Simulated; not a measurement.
# S_i (4-fold void) in MgSc2S4 (Fd-3m), charge +1, part 2 of 2

Wanted: the geometry of S_i (4-fold void) at charge +1 in MgSc2S4 (Fd-3m), and the states that it brings. We take a cell of 56 host atoms with 1 S put in.

Plane-wave PAW DFT, PBEsol; relaxation and single points of a defect supercell at fixed charge in a uniform background.

So far. Step 2 (Relaxation, PBEsol): Among the atoms that came to bonding distance: S49–S57 2.06 Å (from 2.36).

## Step 3: Levels and charges at this geometry

Level of this step: plane-wave PAW DFT, PBEsol; single point of a charged defect supercell on the structure relaxed with PBEsol.

Defect states can disperse in a cell of this size, so the energy is taken again at a 2×2×2 shifted mesh, on the relaxed structure. This run also reports how far each state near the gap is spread, and the spin density at the nuclei.

The sampling is now a 2×2×2 shifted mesh.

Input file qp1_M1.point/input.yaml:

```yaml
crystal:
  checkpoint: "../qp1_M1.relax.run"
  host: checkpoint
total_charge: 1
basis:
  ecutwfc: 420
  xc_grid: 2
hamiltonian:
  xc: pbesol
kpoints:
  mp_grid: { grid: [2, 2, 2], shift: [0.5, 0.5, 0.5] }
magnetization:
  spin_polarized: true
  initial_magnetization: 1
  spin_locking: { lock_magnetization: hard }
scf:
  occupations: { method: fermi_dirac, width: 0.01 }
  max_iter: 60
output:
  forces: true
  eigenvalues: true
  charged_corrections:
    epsilon: 6.61
    static_epsilon: 15.67
    defect_position: [0.161988, 0.125, 0.088012]
  eigenstates: { localisation: true }
  populations: true
  efg: {}
checkpoint:
  read: "../qp1_M1.relax.run"
  write: "../qp1_M1.point.run"
  compress: false
  write_wavefunctions: false
  write_every: 100000
```

The run is started by

```
$ dft run input.yaml --threads 4 --pin off --max-ram 14131MiB --backend cpu --events-out ev --progress --plain --runs-dir out
```

Numbers of over 12 decimals in the logs are rounded to 6 here.

Log:

```text
[...]
crystal.checkpoint: the structure is that of <dir>, a `relax` run, at its step 14: its result, under pbesol at a charge of 1 e; 57 atoms read, 0 with a starting moment; crystal.structure_sha256 for this input is
[...]
Crystal: 57 atoms, lattice volume = 1184.527 Å³
Basis set: ecut = 420 eV, 23031 PW (Γ), exchange–correlation on 144×144×144 points (8 copies of the dense FFT grid, shifted against one another)
Bands: 284, of which v1, the nominal top of the filled ones, is band 227 counted from 1 (226 counted from 0)
Symmetry: 1 space group operations
[...]
k-points: 4 of 8 (time reversal used)
[...]
Stability of the state it starts from, as read at its close in the collinear treatment: not read negative (Ritz values of 1 − χ₀K, real part plus size of imaginary part, from 1.0 to 2.1, by its mixing steps under no symmetry); [...]
Starting moments: Σ|m| = 1 μB on 57 of 57 sites; this step starts from the density that it was given
[...]
iter 1 solved again at ethr=1.60e-6 eV; its pass at ethr=3.10e-3 eV (dr2=7.24e-3 eV) is discarded
[...]
SCF iter   7: F=-78387.258431 eV  HF=-78387.258431 eV  |F-HF|=1.23e-8  |Δ(HF+E_count)|=   5.59e-8  Δρ=8.13e-7 (↑8.13e-7 ↓7.43e-7)  dr2=4.77e-8  dr2_m=2.90e-10  M=1.000 μB ∫|m|=1.072 μB  ethr=2.21e-11  ⟨swp⟩=7.5  Hψ=6758  notcnv=0
SCF 1 converged in 7 iterations: F = -78387.258431 eV  dr2 = 4.77e-8
[...]
SCF converged after 7 iterations
[...]
Magnetization: 1.0000 μB (227.0000 up, 226.0000 down)
Absolute magnetization: 1.0734 μB (∫|ρ↑−ρ↓|, with the PAW one-centre terms)
[...]
Per-site moments (μB) at R_I (Å): [(-0.000372354, 0.984449), (0.000589498, 1.002168), (3.7646418421287525e-5, 1.005205), [... 54 left out ...]
Free energy (F): -78387.258431 eV
[...]
Internal energy: -78387.258431 eV  (E = F + TS)
E sigma→0 (E₀):  -78387.258431 eV
Fermi energy:    6.270597 (↑ 7.065779, ↓ 6.178429) eV
[...]
--- Forces (eV/Å), atoms counted from 1 ---
  atom   1  Mg     0.01388494    -0.00263683    -0.01457328
  atom   2  Mg    -0.00116450     0.00042307    -0.00687620
  [... 2 atoms left out ...]
  atom   5  Mg     0.00122533     0.00621570    -0.00005876
  [... 11 atoms left out ...]
  atom  17  Sc    -0.04298536     0.02471477     0.00776537
  [... 7 atoms left out ...]
  atom  25  S     -0.00618061     0.00603582     0.06510136
  [... 9 atoms left out ...]
  atom  35  S     -0.04971686    -0.01198404     0.03472672
  [... 1 atom left out ...]
  atom  37  S     -0.00464420     0.01509728     0.01065731
  [... 8 atoms left out ...]
  atom  46  S     -0.00608429    -0.00089774    -0.00863626
  [... 2 atoms left out ...]
  atom  49  S     -0.06970766     0.01129483    -0.06447042
  [... 3 atoms left out ...]
  atom  53  S      0.00636701     0.00980105    -0.00770099
  [... 3 atoms left out ...]
  atom  57  S      0.09309446    -0.00524443    -0.01117563
  max |Σ_I F_I| component: 3.91e-5 eV/Å
--- PAW observables at the nuclei: V_zz in 10²¹ V/m², potentials from the cell's mean, atoms counted from 1 ---
  atom   1  Mg V_zz =    +2.132537   η = 0.0948   by run symmetry: allowed
            electrostatic potential = -1100.660331 V   contact ρ = 7763.197583 e/Å³   contact ρ_s (e/Å³): all electrons -0.020195, valence -0.019914
  [... 6 lines on atoms farther from the defect left out ...]
  atom   5  Mg V_zz =    +0.266222   η = 0.7349   by run symmetry: allowed
[...]
atom  17  Sc V_zz =    +0.519480   η = 0.6175   by run symmetry: allowed
[...]
atom  25  S  V_zz =    -1.701176   η = 0.4996   by run symmetry: allowed
[...]
atom  35  S  V_zz =    +1.860960   η = 0.4969   by run symmetry: allowed
[...]
atom  37  S  V_zz =    +1.937238   η = 0.7544   by run symmetry: allowed
[...]
atom  46  S  V_zz =    +1.739296   η = 0.1643   by run symmetry: allowed
[...]
atom  49  S  V_zz =   +17.206632   η = 0.8422   by run symmetry: allowed
[...]
atom  53  S  V_zz =    -2.345733   η = 0.7836   by run symmetry: allowed
[...]
atom  57  S  V_zz =   +17.271018   η = 0.8745   by run symmetry: allowed
[...]
--- Charged-cell corrections in eV (Makov–Payne, q = +1.000 e, ε = 6.610 of the electrons, 15.670 with the ions) ---
[...]
E_corr1          = +0.292086  (monopole, q²α_M/2εL)
  F Makov-Payne    = n/a  (the rows are of the electrons' constant alone; dft place-levels tells what screens the charge)
[...]
--- Band table (eV; the first three rows and the last of 8) ---
[...]
[... further k-points left out ...]
--- Löwdin populations: 57 sites ---
  site symbol       q [e]    m [muB]
     0     Mg      8.5378    -0.0012
     1     Mg      8.5541     0.0001
  [... 2 atoms left out ...]
     4     Mg      8.5547    -0.0006
  [... 11 atoms left out ...]
    16     Sc     10.1943     0.0014
  [... 7 atoms left out ...]
    24      S      6.6509     0.0061
  [... 9 atoms left out ...]
    34      S      6.6725     0.0032
  [... 1 atom left out ...]
    36      S      6.6682     0.0064
  [... 8 atoms left out ...]
    45      S      6.6691     0.0241
  [... 2 atoms left out ...]
    48      S      6.1897     0.2636
  [... 3 atoms left out ...]
    52      S      6.6433     0.0962
  [... 3 atoms left out ...]
    56      S      6.1790     0.2735
  spilling = 0.005108 (of n_electrons = 453.000000)
```

It took 2.9 min on 4 threads of Arm Neoverse V2, shared host; peak memory 6.3 GiB; 11 min of CPU time.

In the SCF lines HF is the Harris–Foulkes energy and dr2 the Hartree energy of the density residual, in eV; the loop may stop once dr2 is under the threshold and the program's other checks hold. Hψ counts applications of the Hamiltonian.

Under PBEsol at a 2×2×2 shifted mesh the largest force component on this structure is 0.09 eV/Å.

From eigenstates.tsv, first k-point; energies on the run's zero. The participation number counts the atoms that a state is spread over, of 57; bands count from 0.

```csv
spin,band,energy (eV),occupation,participation,largest share on,share
down,220,5.605,1.00,36.5,S32,0.05
down,221,5.655,1.00,34.5,S44,0.06
down,222,5.697,1.00,33.0,S27,0.07
down,223,5.733,1.00,24.8,S49,0.11
down,224,5.942,1.00,35.2,S32,0.05
down,225,5.970,1.00,36.2,S31,0.05
down,226,6.386,0.00,7.9,S57,0.23
down,227,7.975,0.00,36.3,Sc21,0.07
down,228,8.075,0.00,29.8,Sc19,0.06
down,229,8.162,0.00,26.0,Sc18,0.08
down,230,8.227,0.00,29.8,Sc21,0.08
up,221,5.635,1.00,34.1,S44,0.06
up,222,5.664,1.00,31.9,S27,0.05
up,223,5.701,1.00,33.7,S31,0.05
up,224,5.925,1.00,35.4,S32,0.05
up,225,5.950,1.00,36.0,S31,0.05
up,226,6.099,1.00,10.3,S57,0.19
up,227,7.968,0.00,36.0,Sc21,0.07
up,228,8.066,0.00,29.9,Sc19,0.06
up,229,8.153,0.00,26.7,Sc18,0.07
up,230,8.221,0.00,29.8,Sc21,0.08
up,231,8.256,0.00,30.0,Sc17,0.06
```

Under PBEsol at the first k-point of a 2×2×2 shifted mesh, the highest filled state is spin up, spread over 10 of 57 atoms, and the lowest empty one, 0.29 eV above it, is spin down, spread over 8 of 57 atoms.

Löwdin populations of the atoms near the centre, and their excess over far atoms of the same element, which can also hold differences between inequivalent host sites (the log counts sites from 0):

```csv
atom,distance from the centre (Å),electrons,excess
S57,1.23,6.179,-0.506
Mg5,2.39,8.555,0.000
S25,2.47,6.651,-0.034
Mg1,2.53,8.538,-0.017
S53,2.82,6.643,-0.041
S46,2.83,6.669,-0.016
S49,3.00,6.190,-0.495
S37,3.06,6.668,-0.017
```

The largest moments in the atoms' spheres: S57 0.14, S49 0.14, S53 0.07, S43 0.06, S45 0.02, S29 0.02 μB.

Isotropic hyperfine couplings from the contact spin densities (Fermi contact term with core polarisation, no dipolar part), the largest:

```csv
atom,isotope,distance from the centre (Å),contact spin density (e/Å³),A (MHz)
S53,33S,2.82,0.250,12.7
S43,33S,4.56,0.232,11.8
Sc21,45Sc,3.49,-0.0615,-9.9
Sc10,45Sc,5.32,0.0533,8.6
Sc20,45Sc,6.49,0.0497,8.0
S57,33S,1.23,0.132,6.7
S49,33S,3.00,0.129,6.5
Sc22,45Sc,4.10,0.0247,4.0
Sc24,45Sc,6.03,0.0235,3.8
Sc14,45Sc,3.56,0.0220,3.5
```

From the caveats of place-levels on the PBEsol run of this state at a 2×2×2 shifted mesh, each cut to its opening words:

- charge +1 (1 μB): it parts from the run at its places by a charge that spreads by about 2.1 Å along one vector (1.8 Å or more is wide), by the spins about the atoms, where the [...]
- charge +1 (1 μB): its displacements don't fall off away from the defect: farther atoms stand 0.034 Å off the host's places

## Step 4: Summary of results

| Item | Value |
| --- | --- |
| charge | +1 |
| total moment | 1.00 μB, locked in the input |
| energy gained in the first finished relaxation of this state as set up | 2.93 eV, from the start as set up |
| largest displacement from the places given at the start | 1.23 Å |
| neighbours of S57 | S 2.06, Sc 2.60, Mg 2.63, Sc 2.77, S 2.84, S 3.12 Å |
| correction by place-levels, image charge and alignment (PBEsol) | 0.29 eV |
| highest filled state at the first k-point | spin up, spread over 10 of 57 atoms |
| lowest empty state at the first k-point | 0.29 eV above it, spin down, spread over 8 of 57 atoms |
| largest moment in an atom's sphere | 0.14 μB on S57; 1 other comes within a tenth of that |
| largest contact hyperfine coupling | 12.7 MHz (33S, S53) |

What this shows: At charge +1 the cell relaxes by 2.93 eV from its start (a figure that depends in part on that start) in its first finished relaxation; after the last one (PBEsol) atoms stand up to 1.23 Å from the places given at the start; at the first k-point the highest filled state is spread over 10 of 57 atoms and the lowest empty one lies 0.29 eV above it. place-levels (PBEsol) holds charge +1 at 1 μB, and puts (+1/0) at 0.04 eV above the valence top, with a gap of 1.46 eV. The energy fell by 2.934 eV from the randomly displaced start; against the sites as typed, S57 ends farthest off, by 1.23 Å, once the mean shift is taken out. S57 ends 1.23 Å from where it was put, so the defect's name tells the start alone. Against a neutral run at the same places, place-levels reads the difference in charge as wide (2.09 Å where it is widest against the cell, wide from 1.83 Å); the carrier so read can be that of either run. What this leaves open: PBEsol makes the gap too small and tends to spread out bound carriers.

[Logs are printed without paths, hosts, clocks, repeated set-up lines and the standing remarks that a program may print on its own settings, such as how far it seeks lower states.]

[Hosts, paths, dates, database ids (printed as entryN), source tags and the programs' standing remarks are cut or masked in the printed files.]

[A defect's name tells the site on which it was built; relaxed atoms can leave that site.]

[For some hosts the program warned that the k-mesh of the response run may be too coarse for force constants and the static dielectric constant; such warnings are not shown here.]
